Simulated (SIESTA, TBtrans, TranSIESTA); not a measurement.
# point contact of two Cu(111) tips, apexes (Cu and Cu) 2.57 Å apart as built, 3 x 3 cell (relaxed at zero bias, lead layers held): electron transport, part 3 of 4

The experiment to be met: in break junctions of the monovalent metals, Cu among them, the last plateau before tunnelling lies close to 1 G0 and is taken as a one-atom contact (Quantum properties of atomic-sized conductors (review, 2002), arXiv cond-mat/0208239). Which level of theory is enough for the transmission of point contact of two Cu(111) tips, apexes (Cu and Cu) 2.57 Å apart as built, 3 x 3 cell (relaxed at zero bias, lead layers held)? The current runs along the third cell vector; the first and last atoms are layers of the leads.

SIESTA 5.4.2, TBtrans 5.4.2 and TranSIESTA 5.4.2; PBE, numerical atomic orbitals (SZP), PseudoDojo norm-conserving files converted to PSML; other levels are named step by step (the session's first sound run).

So far, transmission at the Fermi level: step 5 (T(E) at 0 V, case PBE, SZP, periodic) 0.891; step 7 (case basis SZ) 0.734. Also open channels of the lead: step 5 7.31.

In doubt: a PseudoDojo file used here is known to give poor structures and forces (steps 8, 9, 12), which bears on pressures, cells, forces and phonons.

## Step 8: The junction at zero bias, case basis DZP

This step: PBE, numerical atomic orbitals (DZP), PseudoDojo norm-conserving files converted to PSML; periodic run of the junction (SIESTA 5.4.2).

Changed here: basis DZP. A smaller basis is cheaper as a rule and a larger one more complete; the conductance shows what that is worth. The electrode was run again at this level first.

Input file DEV.fdf:

```
SystemLabel DEV
NumberOfAtoms 71
NumberOfSpecies 1
%block ChemicalSpeciesLabel
  1 29 Cu
%endblock ChemicalSpeciesLabel
LatticeConstant 1.0 Ang
%block LatticeVectors
  7.721606 0.000000 0.000000
  3.860803 6.687107 0.000000
  0.000000 0.000000 23.375394
%endblock LatticeVectors
AtomicCoordinatesFormat Ang
%block AtomicCoordinatesAndAtomicSpecies
  0.000000 0.000000 1.050777 1
  1.286934 2.229036 1.050777 1
  2.573869 4.458071 1.050777 1
  2.573869 0.000000 1.050777 1
  3.860803 2.229036 1.050777 1
  5.147737 4.458071 1.050777 1
  5.147737 0.000000 1.050777 1
  6.434672 2.229036 1.050777 1
  7.721606 4.458071 1.050777 1
  1.286934 0.743012 3.152332 1
  2.573869 2.972048 3.152332 1
  3.860803 5.201083 3.152332 1
  3.860803 0.743012 3.152332 1
  5.147737 2.972048 3.152332 1
  6.434672 5.201083 3.152332 1
  6.434672 0.743012 3.152332 1
  7.721606 2.972048 3.152332 1
  9.008540 5.201083 3.152332 1
  2.573869 1.486024 5.253887 1
  3.860803 3.715059 5.253887 1
  5.147737 5.944095 5.253887 1
  5.147737 1.486024 5.253887 1
  6.434672 3.715059 5.253887 1
  7.721606 5.944095 5.253887 1
  7.721606 1.486024 5.253887 1
  9.008540 3.715059 5.253887 1
  10.295475 5.944095 5.253887 1
  5.147455 4.395505 7.171002 1
  3.914505 2.260041 7.170773 1
  6.380346 2.260084 7.171004 1
  5.146955 2.971602 9.132464 1
  5.147168 2.971715 12.132852 1
  5.147517 4.392212 14.098501 1
  3.917841 2.261963 14.099086 1
  6.377526 2.261702 14.098500 1
  2.573869 1.486024 16.019952 1
  3.860803 3.715059 16.019952 1
  5.147737 5.944095 16.019952 1
  5.147737 1.486024 16.019952 1
  6.434672 3.715059 16.019952 1
  7.721606 5.944095 16.019952 1
  7.721606 1.486024 16.019952 1
  9.008540 3.715059 16.019952 1
  10.295475 5.944095 16.019952 1
  0.000000 0.000000 18.121507 1
  1.286934 2.229036 18.121507 1
  2.573869 4.458071 18.121507 1
  2.573869 0.000000 18.121507 1
  3.860803 2.229036 18.121507 1
  5.147737 4.458071 18.121507 1
  5.147737 0.000000 18.121507 1
  6.434672 2.229036 18.121507 1
  7.721606 4.458071 18.121507 1
  1.286934 0.743012 20.223062 1
  2.573869 2.972048 20.223062 1
  3.860803 5.201083 20.223062 1
  3.860803 0.743012 20.223062 1
  5.147737 2.972048 20.223062 1
  6.434672 5.201083 20.223062 1
  6.434672 0.743012 20.223062 1
  7.721606 2.972048 20.223062 1
  9.008540 5.201083 20.223062 1
  2.573869 1.486024 22.324617 1
  3.860803 3.715059 22.324617 1
  5.147737 5.944095 22.324617 1
  5.147737 1.486024 22.324617 1
  6.434672 3.715059 22.324617 1
  7.721606 5.944095 22.324617 1
  7.721606 1.486024 22.324617 1
  9.008540 3.715059 22.324617 1
  10.295475 5.944095 22.324617 1
%endblock AtomicCoordinatesAndAtomicSpecies
XC.Functional GGA
XC.Authors PBE
PAO.BasisSize DZP
PAO.EnergyShift 0.01 Ry
PAO.SplitNorm 0.15
Mesh.Cutoff 300 Ry
ElectronicTemperature 300 K
Spin non-polarized
MaxSCFIterations 200
SCF.MustConverge true
SCF.DM.Tolerance 0.0001
SCF.H.Tolerance 0.001 eV
SCF.Mixer.Method Pulay
SCF.Mixer.Weight 0.05
SCF.Mixer.History 10
WriteMullikenPop 1
%block kgrid.MonkhorstPack
  4 0 0 0.0
  0 4 0 0.0
  0 0 2 0.0
%endblock kgrid.MonkhorstPack
%block TS.Elecs
  Left
  Right
%endblock TS.Elecs
%block TS.Elec.Left
  HS ELEC.TSHS
  chemical-potential Left
  semi-inf-direction -A3
  electrode-position 1
  bulk false
  Eta 0.0001 eV
  Out-of-core true
  tbt.Out-of-core false
%endblock TS.Elec.Left
%block TS.Elec.Right
  HS ELEC.TSHS
  chemical-potential Right
  semi-inf-direction +A3
  electrode-position end -1
  bulk false
  Eta 0.0001 eV
  Out-of-core true
  tbt.Out-of-core false
%endblock TS.Elec.Right
%block TS.ChemPots
  Left
  Right
%endblock TS.ChemPots
%block TS.ChemPot.Left
  mu V/2
  contour.eq
    begin
      C-Left
      T-Left
    end
%endblock TS.ChemPot.Left
%block TS.Contour.C-Left
  part circle
  from -130.0 eV + V/2 to -10 kT + V/2
  points 40
  method g-legendre
%endblock TS.Contour.C-Left
%block TS.Contour.T-Left
  part tail
  from prev to inf
  points 10
  method g-fermi
%endblock TS.Contour.T-Left
%block TS.ChemPot.Right
  mu -V/2
  contour.eq
    begin
      C-Right
      T-Right
    end
%endblock TS.ChemPot.Right
%block TS.Contour.C-Right
  part circle
  from -130.0 eV - V/2 to -10 kT - V/2
  points 40
  method g-legendre
%endblock TS.Contour.C-Right
%block TS.Contour.T-Right
  part tail
  from prev to inf
  points 10
  method g-fermi
%endblock TS.Contour.T-Right
TS.Elecs.Neglect.Principal true
TS.Contours.Eq.Pole 2.5 eV
%block TS.Contours.nEq
  neq
%endblock TS.Contours.nEq
%block TS.Contour.nEq.neq
  part line
  from -|V|/2 - 5 kT to |V|/2 + 5 kT
  delta 0.02 eV
  method mid-rule
%endblock TS.Contour.nEq.neq
SaveElectrostaticPotential true
DM.UseSaveDM true
SolutionMethod diagon
TS.HS.Save true
```

Run with:

```
> OMP_NUM_THREADS=1 mpirun -n 8 siesta DEV.fdf > dzp.scf0.out
```

Output:

```text
[...]
initatomlists: Number of atoms, orbitals, and projectors:     71  1349  1278
siesta: k-grid: Number of k-points = 23
Attempting to read DM from file... Failed...
InitMesh: MESH = 72 x 72 x 250 = 1296000
[...]
iscf     Eharris(eV)        E_KS(eV)     FreeEng(eV)     dDmax    Ef(eV) dHmax(eV)
[...]
scf:   22  -366222.251393  -366222.251384  -366222.309186  0.000242 -1.861840  0.003151
   scf:   23  -366222.251382  -366222.251383  -366222.309189  0.000146 -1.862156  0.003231
   scf:   24  -366222.251379  -366222.251382  -366222.309191  0.000243 -1.862722  0.001047
   scf:   25  -366222.251386  -366222.251384  -366222.309191  0.000029 -1.862836  0.000797
[...]
SCF Convergence by DM+H criterion
max |DM_out - DM_in|         :     0.0000288849
max |H_out - H_in|      (eV) :     0.0007968598
SCF cycle converged after 25 iterations
siesta:         Total = -366222.251384
siesta:         Fermi =      -1.862836
dhscf: Vacuum level (max, mean) =    2.376105    2.106094 eV
Job completed
```

Elapsed: 31 min, on 8 MPI ranks of Arm Neoverse N1, shared host; peak memory 2.1 GiB.

The largest force on an atom between the electrode layers is 0.54 eV/Å; atoms there that the relaxation held count too.

## Step 9: T(E) at 0 V, case basis DZP

This step: PBE, numerical atomic orbitals (DZP), PseudoDojo norm-conserving files converted to PSML; Hamiltonian of the periodic cell between leads' self-energies (TBtrans 5.4.2).

Input file TBT.fdf:

```
TS.Voltage 0 eV
TBT.HS DEV.TSHS
%block TBT.k
  4 0 0 0.0
  0 4 0 0.0
  0 0 1 0.0
%endblock TBT.k
%block TBT.Contour.line
  from -1.02 eV to 1.02 eV
  delta 0.04 eV
  method mid-rule
%endblock TBT.Contour.line
TBT.T.Bulk true
TBT.DOS.Gf true
TBT.T.Eig 5
TBT.Elecs.Eta 0.0001 eV
%include DEV.fdf
```

Run with:

```
> OMP_NUM_THREADS=1 mpirun -n 8 tbtrans TBT.fdf > dzp.tbt0.out
```

Output:

```text
[set-up: chosen lines alone; mixer, timer, moment and ruler lines and repeats of a warning are left out throughout]
                           *  WELCOME TO TBtrans  *
reinit: Reading from file TBT.fdf
reinit: System Label: DEV
tbt: Number of transport k-points = 10
tbt: Electronic temperature (reference)             =  300.0000 K
tbt: No applied bias
tbt:           >> Electrodes <<
tbt: >> Left
tbt:   Chemical shift                               =    0.000000 eV
tbt:   Electronic temperature                       =  300.000000 K
[...]
tbt:   Electronic temperature                       =  300.000000 K
tbt:   Electrode self-energy imaginary Eta          =  0.1000E-03 eV
ts:              >> TBtrans contour <<
 Left principal cell is perfect!
 Right principal cell is perfect!
Region (17): [A]-device
  [ 28 -- 44 ]
  [ 1 -- 27 ]
  [ 28 -- 32 ]
  [ 45 -- 71 ]
  [ 32 -- 44 ]
Region (2): [TRI] device region
tbt: [memory] sum of electrode and sparse: 55.759 MB
tbt: Estimated file size of DEV.TBT.nc: 2.653 MB
[...]
Currents (ensure entire Fermi function window):
Left -> Right, V [V] / I [A]:  0.00000     V /  0.00000     A
Left -> Right, V [V] / P [W]:  0.00000     V /  0.00000     W
```

The job ended after 25 min (8 MPI ranks; peak memory 1.3 GiB).

One spin. Transmission against energy, zero at the Fermi level:

| energy (eV) | transmission |
| --- | --- |
| -1.000 | 0.609 |
| -0.960 | 0.606 |
| -0.880 | 0.638 |
| -0.840 | 0.661 |
| -0.800 | 0.633 |
| -0.720 | 0.638 |
| -0.680 | 0.651 |
| -0.640 | 0.667 |
| -0.560 | 0.724 |
| -0.520 | 0.768 |
| -0.440 | 0.791 |
| -0.400 | 0.797 |
| -0.360 | 0.808 |
| -0.280 | 0.839 |
| -0.240 | 0.854 |
| -0.200 | 0.867 |
| -0.160 | 0.869 |
| -0.120 | 0.829 |
| -0.080 | 0.783 |
| -0.040 | 0.901 |
| 0.000 | 0.816 |
| 0.040 | 0.758 |
| 0.080 | 0.731 |
| 0.120 | 0.719 |
| 0.200 | 0.714 |
| 0.240 | 0.717 |
| 0.280 | 0.721 |
| 0.360 | 0.732 |
| 0.400 | 0.739 |
| 0.440 | 0.747 |
| 0.520 | 0.764 |
| 0.560 | 0.773 |
| 0.640 | 0.792 |
| 0.680 | 0.803 |
| 0.720 | 0.813 |
| 0.800 | 0.834 |
| 0.840 | 0.839 |
| 0.880 | 0.812 |
| 0.960 | 0.816 |
| 1.000 | 0.824 |

The conductance is 0.811 G0, 5.2 % under that of the case PBE, SZP, periodic. At the Fermi level one eigenchannel carries it, with T = 0.81 (means over the transverse mesh).

## Step 10: Self-consistent junction, 0 V, case functional LDA

This step: LDA, numerical atomic orbitals (SZP), PseudoDojo norm-conserving files converted to PSML; periodic run of the junction (SIESTA 5.4.2).

Changed here: functional LDA. The functional moves the levels of the channel against the Fermi level. The electrode was run again at this level first.

DEV.fdf: that of step 8 with these lines changed.

```diff
@@ -86,5 +86,5 @@
 %endblock AtomicCoordinatesAndAtomicSpecies
-XC.Functional GGA
-XC.Authors PBE
-PAO.BasisSize DZP
+XC.Functional LDA
+XC.Authors PW92
+PAO.BasisSize SZP
 PAO.EnergyShift 0.01 Ry
```

Run with:

```
> OMP_NUM_THREADS=1 mpirun -n 8 siesta DEV.fdf > lda.scf0.out
```

Output:

```text
[...]
initatomlists: Number of atoms, orbitals, and projectors:     71   923  1278
siesta: k-grid: Number of k-points = 23
Attempting to read DM from file... Failed...
InitMesh: MESH = 72 x 72 x 250 = 1296000
[...]
iscf     Eharris(eV)        E_KS(eV)     FreeEng(eV)     dDmax    Ef(eV) dHmax(eV)
[...]
scf:   24  -365902.151321  -365902.151317  -365902.202841  0.000081 -2.263945  0.001706
   scf:   25  -365902.151316  -365902.151317  -365902.202842  0.000023 -2.263971  0.001413
   scf:   26  -365902.151316  -365902.151316  -365902.202843  0.000012 -2.264043  0.001126
   scf:   27  -365902.151308  -365902.151312  -365902.202844  0.000037 -2.264180  0.000607
[...]
SCF Convergence by DM+H criterion
max |DM_out - DM_in|         :     0.0000366649
max |H_out - H_in|      (eV) :     0.0006072028
SCF cycle converged after 27 iterations
siesta:         Total = -365902.151312
siesta:         Fermi =      -2.264180
dhscf: Vacuum level (max, mean) =    2.088568    1.759905 eV
Job completed
```

Wall time 14 min (8 MPI ranks); peak memory 1.8 GiB.

The largest force on an atom between the electrode layers is 0.81 eV/Å; atoms there that the relaxation held count too.

## Step 11: T(E) at 0 V, case functional LDA

This step: LDA, numerical atomic orbitals (SZP), PseudoDojo norm-conserving files converted to PSML; Hamiltonian of the periodic cell between leads' self-energies (TBtrans 5.4.2).

TBT.fdf is that of step 9.

Run with:

```
> OMP_NUM_THREADS=1 mpirun -n 8 tbtrans TBT.fdf > lda.tbt0.out
```

Output:

```text
[set-up: chosen lines alone; mixer, timer, moment and ruler lines and repeats of a warning are left out throughout]
                           *  WELCOME TO TBtrans  *
reinit: Reading from file TBT.fdf
reinit: System Label: DEV
tbt: Number of transport k-points = 10
tbt: Electronic temperature (reference)             =  300.0000 K
tbt: No applied bias
tbt:           >> Electrodes <<
tbt: >> Left
tbt:   Chemical shift                               =    0.000000 eV
tbt:   Electronic temperature                       =  300.000000 K
[...]
tbt:   Electronic temperature                       =  300.000000 K
tbt:   Electrode self-energy imaginary Eta          =  0.1000E-03 eV
ts:              >> TBtrans contour <<
 Left principal cell is perfect!
 Right principal cell is perfect!
Region (17): [A]-device
  [ 28 -- 44 ]
  [ 1 -- 27 ]
  [ 28 -- 32 ]
  [ 45 -- 71 ]
  [ 32 -- 44 ]
Region (2): [TRI] device region
tbt: [memory] sum of electrode and sparse: 30.477 MB
tbt: Estimated file size of DEV.TBT.nc: 1.822 MB
[...]
Currents (ensure entire Fermi function window):
Left -> Right, V [V] / I [A]:  0.00000     V /  0.00000     A
Left -> Right, V [V] / P [W]:  0.00000     V /  0.00000     W
```

The job ended after 8.5 min (8 MPI ranks; peak memory 0.81 GiB).

One spin. Transmission against energy, zero at the Fermi level:

| energy (eV) | transmission |
| --- | --- |
| -1.000 | 0.530 |
| -0.920 | 0.551 |
| -0.800 | 0.591 |
| -0.720 | 0.637 |
| -0.600 | 0.628 |
| -0.520 | 0.665 |
| -0.440 | 0.749 |
| -0.320 | 0.787 |
| -0.240 | 0.825 |
| -0.160 | 0.861 |
| -0.080 | 0.882 |
| -0.040 | 0.878 |
| 0.000 | 0.792 |
| 0.040 | 0.878 |
| 0.160 | 0.714 |
| 0.240 | 0.705 |
| 0.320 | 0.712 |
| 0.440 | 0.733 |
| 0.520 | 0.751 |
| 0.600 | 0.771 |
| 0.720 | 0.804 |
| 0.800 | 0.827 |
| 0.920 | 0.855 |
| 1.000 | 0.832 |

The conductance is 0.837 G0, 2.2 % under that of the case PBE, SZP, periodic. At the Fermi level one eigenchannel carries it, with T = 0.78 (means over the transverse mesh).

## Step 12: T(E) at 0 V, case transverse k mesh 1×1

This step: PBE, numerical atomic orbitals (SZP), PseudoDojo norm-conserving files converted to PSML; Hamiltonian of the periodic cell between leads' self-energies (TBtrans 5.4.2).

Changed here: transverse k mesh 1×1. Tunnelling and scattering vary across the zone, so the transverse mesh is tested.

TBT.fdf: that of step 11 with these lines changed.

```diff
@@ -3,4 +3,4 @@
 %block TBT.k
-  4 0 0 0.0
-  0 4 0 0.0
+  1 0 0 0.0
+  0 1 0 0.0
   0 0 1 0.0
```

Run with:

```
> OMP_NUM_THREADS=1 mpirun -n 8 tbtrans TBT.fdf > gamma.tbt0.out
```

Output:

```text
[set-up: chosen lines alone; mixer, timer, moment and ruler lines and repeats of a warning are left out throughout]
                           *  WELCOME TO TBtrans  *
reinit: Reading from file TBT.fdf
reinit: System Label: DEV
tbt: Number of transport k-points = 1
tbt: Electronic temperature (reference)             =  300.0000 K
tbt: No applied bias
tbt:           >> Electrodes <<
tbt: >> Left
tbt:   Chemical shift                               =    0.000000 eV
tbt:   Electronic temperature                       =  300.000000 K
[...]
tbt:   Electronic temperature                       =  300.000000 K
tbt:   Electrode self-energy imaginary Eta          =  0.1000E-03 eV
ts:              >> TBtrans contour <<
 Left principal cell is perfect!
 Right principal cell is perfect!
Region (17): [A]-device
  [ 28 -- 44 ]
  [ 1 -- 27 ]
  [ 28 -- 32 ]
  [ 45 -- 71 ]
  [ 32 -- 44 ]
Region (2): [TRI] device region
tbt: [memory] sum of electrode and sparse: 30.931 MB
tbt: Estimated file size of DEV.TBT.nc: 195.844 kB
[...]
Currents (ensure entire Fermi function window):
Left -> Right, V [V] / I [A]:  0.00000     V /  0.00000     A
Left -> Right, V [V] / P [W]:  0.00000     V /  0.00000     W
```

It took 53 s on 8 MPI ranks; peak memory 0.82 GiB.

One spin. The transmission by energy, zero at the Fermi level:

energy (eV), transmission and a bar:
```
   -1.000      0.597 ##################
   -0.920      0.637 ###################
   -0.880      0.656 ####################
   -0.800      0.601 ##################
   -0.760      0.898 ############################
   -0.720      0.811 #########################
   -0.640      0.119 #
   -0.600      0.083 
   -0.520      0.187 ####
   -0.440      0.954 ##############################
   -0.360      0.608 ##################
   -0.320      0.450 #############
   -0.240      0.316 ########
   -0.160      0.267 ######
   -0.120      0.255 ######
   -0.040      0.244 ######
    0.000      0.242 #####
    0.040      0.243 #####
    0.120      0.249 ######
    0.160      0.254 ######
    0.240      0.268 ######
    0.320      0.287 #######
    0.360      0.298 #######
    0.440      0.325 ########
    0.520      0.358 #########
    0.600      0.398 ###########
    0.640      0.421 ############
    0.720      0.472 #############
    0.800      0.533 ###############
    0.880      0.602 ##################
    0.920      0.641 ###################
    1.000      0.723 ######################
```

The conductance is 0.244 G0, 0.28 times that of the case PBE, SZP, periodic. The largest eigenchannels at the Fermi level pass 0.23, 0.0044 and 0.0043.

(Continued in part 4 of 4.)

[Logs are printed without paths, hosts, clocks, repeated set-up lines and the standing remarks that a program may print on its own settings, such as how far it seeks lower states.]

[Hosts, paths, dates, database ids (printed as entryN), source tags and the programs' standing remarks are cut or masked in the printed files.]

[The hand estimate by Mott's formula is printed only where it lies within 25 % of the full integral.]
